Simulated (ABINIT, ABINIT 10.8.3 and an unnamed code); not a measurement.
# Ba2H6Ru (Fm-3m): Bethe-Salpeter spectra with ABINIT

Aim: the absorption spectrum of Ba2H6Ru (Fm-3m) with electron-hole interaction, and what each part of the kernel does.

Calculated with ABINIT 10.8.3 and the unnamed code; LDA and many-body steps on it, plane waves.

## Step 1: The structure

It takes space group Fm-3m (No. 225, cubic). Conventional cell: a = 8.067 Å, b = 8.067 Å, c = 8.067 Å, α = 90.00°, β = 90.00°, γ = 90.00°. Nearest to Ba lie 12 H at 2.87 Å. H has 1 Ru at 1.73 Å and 4 H at 2.44 Å and 4 Ba at 2.87 Å nearest. Nearest to Ru lie 6 H at 1.73 Å. Farther neighbours are not listed.

Coordinates:

```cif
data_structure
_symmetry_space_group_name_H-M 'Fm-3m'
_symmetry_Int_Tables_number 225
_cell_length_a 8.0673
_cell_length_b 8.0673
_cell_length_c 8.0673
_cell_angle_alpha 90.000
_cell_angle_beta 90.000
_cell_angle_gamma 90.000
_cell_volume 525.03
loop_
_atom_site_label
_atom_site_type_symbol
_atom_site_symmetry_multiplicity
_atom_site_Wyckoff_symbol
_atom_site_fract_x
_atom_site_fract_y
_atom_site_fract_z
_atom_site_occupancy
Ba1 Ba 8 c 0.25000 0.25000 0.75000 1
H1 H 24 e 0.00000 0.00000 0.78577 1
Ru1 Ru 4 a 0.00000 0.00000 0.00000 1
```

The cell and positions are those that the Materials Project relaxed with its own functionals (PBE, PBE+U or r2SCAN), kept fixed. Spin-orbit coupling is left out unless a step names it.

## Step 2: Empty states on the mesh, 2×2×2 mesh, 93 bands

This step: ABINIT 10.8.3; DFT, LDA, plane waves, norm-conserving pseudopotentials.

The sums over transitions need many empty states on a uniform mesh; this step solves for them.

run.abi

```
acell 3*1.0 Angstrom
rprim 
  -0.000000000000 4.033653720000 4.033653720000
  4.033653720000 -0.000000000000 4.033653720000
  4.033653720000 4.033653720000 -0.000000000000
ntypat 3
znucl 56 1 44
natom 9
typat 1 1 2 2 2 2 2 2 3
xred 
  0.750000000000 0.750000000000 0.750000000000
  0.250000000000 0.250000000000 0.250000000000
  0.785767060000 0.785767060000 0.214232940000
  0.214232940000 0.785767060000 0.214232940000
  0.785767060000 0.214232940000 0.214232940000
  0.214232940000 0.214232940000 0.785767060000
  0.785767060000 0.214232940000 0.785767060000
  0.214232940000 0.785767060000 0.785767060000
  0.000000000000 0.000000000000 0.000000000000
pp_dirpath "pseudos"
pseudos "Ba.upf, H.upf, Ru.upf"
ecut 40
ngkpt 2 2 2
nshiftk 1
shiftk 0 0 0
kptopt 1
chksymbreak 0
iscf -2
irdden 1
istwfk *1
nband 93
nbdbuf 8
tolwfr 1e-09
nstep 60
prtvol 0
indata_prefix "in"
outdata_prefix "out"
tmpdata_prefix "tmp"
```

Started as:

```
$ OMP_NUM_THREADS=1 mpirun -n 4 abinit run.abi > log
```

Numbers of over 12 decimals in the logs are rounded to 6 here.

The log of the run:

```text
.Version 10.8.3 of ABINIT. v10.8.2 released Aug 2026.

 Symmetries : space group Fm -3 m (#225); Bravais cF (face-center cubic)
[... echo of the input left out ...]
== DATASET  1 ==================================================================
-   mpi_nproc: 4, omp_nthreads: 1 (-1 if OMP is not activated)
-    --> not optimal distribution: autoparal keyword recommended in input file <--

--- !DatasetInfo
iteration_state: {dtset: 1, }
dimensions: {natom: 9, nkpt: 3, mband: 93, nsppol: 1, nspinor: 1, nspden: 1, mpw: 10777, }
cutoff_energies: {ecut:  40.0, pawecutdg:  -1.0, }
[...]
1.01339    1.20924    1.20924    1.20924    1.22018    1.23740    1.23740    1.23740
   1.24311    1.24311    1.24311    1.30480    1.30480    1.30480    1.34770    1.35356
   1.35360    1.36336    1.36437    1.36755    1.36885
 prteigrs : prtvol=0 or 1, do not print more k-points.

== END DATASET(S) ==============================================================
================================================================================

 -outvars: echo values of variables after computation  --------
            nband          93
             nkpt           3
          spgroup         225
 [... the other variables as echoed above ...]

 Calculation completed.
```

Wall time 57 s (4 MPI ranks of Arm Neoverse N1, shared host); peak memory 0.42 GiB; 3.8 min of CPU time.

This step gave:

| Property | Result |
| --- | --- |
| gap | 1.676 eV |
| k of the valence top | 0, 0, 0 |
| k of the conduction bottom | 0.5, 0.5, 0 |
| least direct gap | 1.908 eV |
| k points computed | 3 |
| lowest point of the top converged band, above the valence top | 28.93 eV |

On this mesh the gap is 1.676 eV.

The density comes from a self-consistent run that is not shown.

## Step 3: Screening, 2×2×2 mesh, 85 bands, screening to 98 eV

The RPA dielectric matrix is built and inverted for each q.

This step: RPA screening on LDA, plane waves, norm-conserving pseudopotentials.

run.abi: that of step 2 with these lines changed.

```diff
@@ -27,10 +27,11 @@
 chksymbreak 0
-iscf -2
-irdden 1
 istwfk *1
-nband 93
-nbdbuf 8
-tolwfr 1e-09
-nstep 60
-prtvol 0
+occopt 1
+irdwfk 1
+optdriver 3
+nband 85
+ecuteps 3.6
+inclvkb 2
+awtr 1
+symchi 1
 indata_prefix "in"
```

The log of the run:

```text
.Version 10.8.3 of ABINIT. v10.8.2 released Aug 2026.

 Symmetries : space group Fm -3 m (#225); Bravais cF (face-center cubic)
[... echo of the input left out ...]
== DATASET  1 ==================================================================
-   mpi_nproc: 4, omp_nthreads: 1 (-1 if OMP is not activated)

--- !DatasetInfo
iteration_state: {dtset: 1, }
dimensions: {natom: 9, nkpt: 3, mband: 85, nsppol: 1, nspinor: 1, nspden: 1, mpw: 10777, }
cutoff_energies: {ecut:  40.0, pawecutdg:  -1.0, }
[...]
--------------------------------------------------------------------------------
[... chi0 elements left out ...]
 For q-point:  0.000010 0.000020 0.000030
  dielectric constant =   4.6541
  dielectric constant without local fields =   5.6987

  Average fulfillment of the sum rule on Im[epsilon] for q-point    1 :     57.33  [%]
[... wings left out ...]
  q-point number  2        q = ( 0.500000, 0.000000, 0.000000) [r.l.u.]
--------------------------------------------------------------------------------
[... chi0 elements left out ...]
  Average fulfillment of the sum rule on Im[epsilon] for q-point    2 :     66.43  [%]

 [... 1 further q-points ...]
```

Wall time 24 s (4 MPI ranks); peak memory 1.4 GiB; 97 s of CPU time.

This step gave:

- ε∞ with local fields, on this mesh, along the program's q direction: 4.654
- the same without local fields: 5.699
- plasma frequency: 21.00 eV
- plane waves in the screening matrix: 283

Local fields lower ε∞ by 18 %. On a Γ-centred mesh this coarse the value itself is usually too large, while a short band sum pulls it down.

## Step 4: Self-energy, 2×2×2 mesh, 85 bands, screening to 98 eV

The self-energy is evaluated for the states that the input lists, and the levels follow from it, in one-shot runs by the linearised quasiparticle equation.

This step: G0W0 on LDA, plane waves, norm-conserving pseudopotentials.

run.abi: that of step 3 with these lines changed.

```diff
@@ -30,8 +30,17 @@
 irdwfk 1
-optdriver 3
+optdriver 4
 nband 85
+gwcalctyp 0
+ecutsigx 40
+symsigma 1
+nkptgw 2
+kptgw 
+  0.0000000000 0.0000000000 0.0000000000
+  0.5000000000 0.5000000000 0.0000000000
+bdgw 
+  19 23
+  20 23
 ecuteps 3.6
-inclvkb 2
-awtr 1
-symchi 1
+irdscr 1
+ppmodel 1
 indata_prefix "in"
```

The log of the run:

```text
.Version 10.8.3 of ABINIT. v10.8.2 released Aug 2026.

 Symmetries : space group Fm -3 m (#225); Bravais cF (face-center cubic)
[... echo of the input left out ...]
== DATASET  1 ==================================================================
-   mpi_nproc: 4, omp_nthreads: 1 (-1 if OMP is not activated)

--- !DatasetInfo
iteration_state: {dtset: 1, }
dimensions: {natom: 9, nkpt: 3, mband: 85, nsppol: 1, nspinor: 1, nspden: 1, mpw: 10777, }
cutoff_energies: {ecut:  40.0, pawecutdg:  -1.0, }
[...]
Band     E0 <VxcDFT>   SigX SigC(E0)      Z dSigC/dE  Sig(E)    E-E0       E
[...]
22   6.133 -12.695  -8.180  -2.790   0.820  -0.219 -11.279   1.416   7.549
       23   6.782  -9.396  -4.515  -3.290   0.836  -0.195  -8.065   1.331   8.113

== END DATASET(S) ==============================================================
================================================================================

 -outvars: echo values of variables after computation  --------
           etotal      0.0000000000E+00
            nband          85
             nkpt           3
          spgroup         225
 [... the other variables as echoed above ...]

 Calculation completed.
```

Wall time 12 s (4 MPI ranks); peak memory 1.3 GiB; 48 s of CPU time.

Numbers from this step:

```
G0W0 gap on the points computed              : 2.518 eV
starting gap on the mesh                     : 1.676 eV
k of the valence top                         : 0, 0, 0
k of the conduction bottom                   : 0.5, 0.5, 0
least direct G0W0 gap on the computed points : 2.793 eV
```

The gap on the mesh goes from 1.68 eV to 2.52 eV, a correction of +0.84 eV.

The gap opens by 0.842 eV; the next steps shift the empty bands rigidly by 0.842 eV.

## Step 5: Excitons

Optical absorption needs the electron-hole interaction, solved here in a basis of vertical transitions on the mesh.

This step: Bethe-Salpeter equation on LDA with a scissors shift, plane waves, norm-conserving pseudopotentials.

run.abi: that of step 4 with these lines changed.

```diff
@@ -30,17 +30,17 @@
 irdwfk 1
-optdriver 4
-nband 85
-gwcalctyp 0
-ecutsigx 40
-symsigma 1
-nkptgw 2
-kptgw 
-  0.0000000000 0.0000000000 0.0000000000
-  0.5000000000 0.5000000000 0.0000000000
-bdgw 
-  19 23
-  20 23
+optdriver 99
+bs_calctype 1
+mbpt_sciss 0.842 eV
+bs_loband 13
+nband 30
+bs_exchange_term 1
+bs_coulomb_term 11
+bs_coupling 0
+bs_algorithm 1
+bs_freq_mesh 0 9 0.05 eV
+zcut 0.15 eV
 ecuteps 3.6
+ecutwfn 20
+inclvkb 2
 irdscr 1
-ppmodel 1
 indata_prefix "in"
```

The log of the run:

```text
.Version 10.8.3 of ABINIT. v10.8.2 released Aug 2026.

 Symmetries : space group Fm -3 m (#225); Bravais cF (face-center cubic)
[... echo of the input left out ...]
== DATASET  1 ==================================================================
-   mpi_nproc: 4, omp_nthreads: 1 (-1 if OMP is not activated)

--- !DatasetInfo
iteration_state: {dtset: 1, }
dimensions: {natom: 9, nkpt: 3, mband: 30, nsppol: 1, nspinor: 1, nspden: 1, mpw: 3812, }
cutoff_energies: {ecut:  20.0, pawecutdg:  -1.0, }
electrons: {nelect:   4.20000000E+01, charge:   0.00000000E+00, occopt:   1.00000000E+00, tsmear:   1.00000000E-02, }

 Exciton: Calculation of dielectric properties by solving the Bethe-Salpeter equation
 in frequency domain and reciprocal space on a transitions basis set.
 Based on a program developed by L. Reining, V. Olevano, F. Sottile,
 S. Albrecht, and G. Onida. Incorporated in ABINIT by M. Giantomassi.

.Using double precision arithmetic ; gwpc =  8

[... cell and pseudopotentials left out ...]
--------------------------------------------------------------------------------

 ==== K-mesh for the wavefunctions ====
 Number of points in the irreducible wedge :     3
[... list of points left out ...]
 Together with 48 symmetry operations and time-reversal symmetry
 yields     8 points in the full Brillouin Zone.

 ==== Q-mesh for the screening function ====
 Number of points in the irreducible wedge :     3
[... list of points left out ...]
 Together with 48 symmetry operations and time-reversal symmetry
 yields     8 points in the full Brillouin Zone.

 vcoul_init : cutoff-mode = AUXILIARY_FUNCTION
 q-points for optical limit:   1
     1)      0.000010    0.000020    0.000030
 setmesh: FFT mesh size selected  =    32x   32x   32
          total number of points  =        32768

 ==== Fundamental parameters for the solution of the Bethe-Salpeter equation: ====
 Algorithm: Direct diagonalization.
 Dimension of the v, W matrices,  npweps  = 283
 Cutoff for the wavefunctions,    npwwfn  = 3767
 Number of k-points in the IBZ,   nkibz   = 3
 Highest empty band included,     nband   = 30
 === Spin UP ===
 Number of resonant transitions          648
 Lowest occupied state                   13
 Highest occupied state                  21
 Lowest unoccupied state                 22
 Highest unoccupied state                30
 Minimum frequency [eV]           Emin    =   0.00
 Maximum frequency [eV]           Emax    =   9.00
 Frequency step [eV]              dE      =   0.05
 Lorentzian broadening [eV]       eta     =   0.15
 RPA L0 with KS energies and KS wavefunctions
 Scissors operator energy [eV] =          0.84
 Local fields effects (v term) included
 Excitonic effects (W term) included
 Full W_GG' included
 W is read from an external SCR file
 Resonant-only calculation (Hermitian case)

 Calculating epsilon_Macro(q-->0,w), along the following directions:
 q = (  1.400835  0.000000  0.000000) [r.l.u.]
 q = (  0.000000  1.400835  0.000000) [r.l.u.]
 q = (  0.000000  0.000000  1.400835) [r.l.u.]
 q = (  0.000000  1.213159  1.213159) [r.l.u.]
 q = (  1.213159  0.000000  1.213159) [r.l.u.]
 q = (  1.213159  1.213159  0.000000) [r.l.u.]
 Number of electrons calculated from density =   41.9919; Expected =   42.0000
 average of density, n =  0.047407
 r_s =    1.7140
 omega_plasma =   21.0028 [eV]

. Writing resonant excitonic Hamiltonian on file out_BSR; file size=   0.00 [Gb].
 Direct diagonalization of the resonant excitonic Hamiltonian, Matrix size= 648
. Using LAPACK sequential version.
 Excitonic eigenvalues in eV up to n=   32
   1.74072   1.82228   1.82234   2.02560   2.02572   2.05395   2.36381   2.36417
   2.40592   2.62201   2.62218   2.64545   2.65959   2.65980   2.66278   2.66780
   2.67974   2.67981   2.70770   2.73360   2.73367   3.01717   3.03058   3.05026
   3.08367   3.08459   3.08887   3.12040   3.12568   3.12987   3.25992   3.26024

 First excitonic eigenvalue=    1.74 [eV]
 Last  excitonic eigenvalue=   17.36 [eV]

 GW  direct gap       2.75  0.00 [eV]
 EXC direct gap       1.74  0.00 [eV]
 EXC binding energy   1.01  0.00 [eV]

 Excitonic eigenvalues up to the GW energy gap [eV]
  1 (  1.74  0.00)
  2 (  1.82  0.00)
  3 (  1.82  0.00)
  4 (  2.03  0.00)
  5 (  2.03  0.00)
  6 (  2.05  0.00)
[...]
19 (  2.71  0.00)
 20 (  2.73  0.00)
 21 (  2.73  0.00)

 Macroscopic dielectric function:
 omega [eV] <KS_RPA_nlf>  <GW_RPA_nlf>  <BSE>
   0.0000   4.4371   0.0000   3.9242   0.0000   4.3116   0.0000
   0.0500   4.4375   0.0026   3.9244   0.0015   4.3120   0.0022
   0.1000   4.4388   0.0052   3.9251   0.0029   4.3131   0.0045
   0.1500   4.4410   0.0078   3.9263   0.0044   4.3150   0.0067
   0.2000   4.4440   0.0105   3.9280   0.0058   4.3176   0.0089
   0.2500   4.4479   0.0131   3.9302   0.0073   4.3209   0.0112
   0.3000   4.4527   0.0158   3.9329   0.0088   4.3250   0.0135
   0.3500   4.4584   0.0186   3.9360   0.0103   4.3298   0.0158
   0.4000   4.4650   0.0214   3.9397   0.0118   4.3355   0.0182
   0.4500   4.4725   0.0242   3.9439   0.0133   4.3419   0.0206

 Writing KS-RPA macroscopic dielectric function without local fields to file: out_RPA_NLF_MDF
 Writing GW-RPA macroscopic dielectric function without local fields to file: out_GW_NLF_MDF
 Writing EXC Macroscopic dielectric function to file: out_EXC_MDF

== END DATASET(S) ==============================================================
================================================================================

 -outvars: echo values of variables after computation  --------
           etotal      0.0000000000E+00
            nband          30
             nkpt           3
          spgroup         225
 [... the other variables as echoed above ...]

 Calculation completed.
```

Wall time 48 s (4 MPI ranks); peak memory 0.53 GiB.

This step gave:

```yaml
direct_gap_of_the_transition_levels: 2.750 eV
transitions_in_the_window: 648
first_strong_exciton_over_a_fiftieth_of_the_strongest_listed: 2.660 eV
lowest_state: 1.741 eV
binding_of_the_lowest_state_below_the_direct_gap: 1.009 eV
coulomb_term_of_one_mesh_cell: 0.8645 eV
```

The binding is 1.2 times the screened Coulomb term of one mesh cell (0.86 eV), so it is not shown settled.

The lowest state lies at 1.741 eV, 1.009 eV under the direct gap.

Lines within 3 meV are set at the lowest of them, and the highest group, which the list may cut short, is left out. Lines of the exciton spectrum (strongest = 100):

```csv
position (eV),lines merged,"oscillator strength, relative"
1.741,1,0.2
1.822,2,0.2
2.026,2,0.3
2.054,1,0.0
2.364,2,0.4
2.406,1,0.1
2.622,2,3.4
2.645,1,0.1
2.660,3,100
```

The ε₂ has structure finer than the step of the table below, so its rows give means over 0.25 eV, whole bins alone (the curve runs from 0 to 9 eV). Peaks (eV: height): BSE 3.100: 3.95, 4.650: 11.2, 6.500: 9.73; no electron-hole interaction 3.800: 4.07, 5.300: 10.9, 7.250: 11.6; Kohn-Sham, no shift 2.950: 4.02, 4.450: 10.9, 6.400: 11.6.

Mean over the three Cartesian directions of q; broadening 0.15 eV; transition window only. Limits: finite bands, cutoff and mesh; no spin polarisation; d states lean on the start; no spin-orbit coupling; coarse k mesh; exciton not shown settled in the k mesh. The ε₂ by photon energy; means over each step:

```csv
photon energy (eV),BSE,no electron-hole interaction,"Kohn-Sham, no shift"
0.25,0.0113,0.00732,0.0132
0.50,0.0231,0.0149,0.0272
0.75,0.0361,0.0229,0.0429
1.00,0.0514,0.0319,0.0619
1.25,0.0704,0.0422,0.0864
1.50,0.0958,0.0545,0.121
1.75,0.133,0.0699,0.177
2.00,0.197,0.0901,0.288
2.25,0.341,0.119,0.619
2.50,0.874,0.164,1.75
2.75,1.57,0.246,2.21
3.00,2.72,0.452,3.38
3.25,2.64,1.28,1.49
3.50,1.13,2.04,1.49
3.75,1.45,3.29,2.56
4.00,1.98,2.10,2.63
4.25,3.01,1.26,5.53
4.50,8.23,2.33,9.96
4.75,9.78,2.42,8.06
5.00,8.48,3.94,4.94
5.25,3.40,9.24,2.39
5.50,1.87,8.50,1.82
5.75,2.44,6.65,2.89
6.00,5.67,3.00,4.60
6.25,8.98,1.80,8.26
6.50,9.07,2.43,10.8
6.75,7.34,3.82,8.48
7.00,6.76,6.49,4.40
7.25,4.34,10.7,4.73
7.50,3.91,10.0,4.39
7.75,3.98,5.08,4.42
8.00,2.85,4.69,2.15
8.25,1.43,4.46,1.15
8.50,1.33,4.46,1.15
8.75,0.995,3.17,0.514
```

(Continued in part 2 of 3.)

[Paths, hosts, dates, memory and timing lines, banners, echoed tables and standing remarks are left out of the program output.]

[Logs are printed without paths, hosts, clocks, repeated set-up lines and the standing remarks that a program may print on its own settings, such as how far it seeks lower states.]

[Runs of the session that timed out or met a known fault of the program may be left out.]

[Hosts, paths, dates, database ids (printed as entryN), source tags and the programs' standing remarks are cut or masked in the printed files.]

[G0W0 gaps are taken among the corrected bands and points alone; a level outside them can change the order at an edge.]

[Where the unnamed code stands beside ABINIT at settings called matched, ABINIT's density can come from a denser mesh and the files from another edition; pairs whose starting gaps differed by over 0.03 eV were left out, so agreement reads better than it is.]
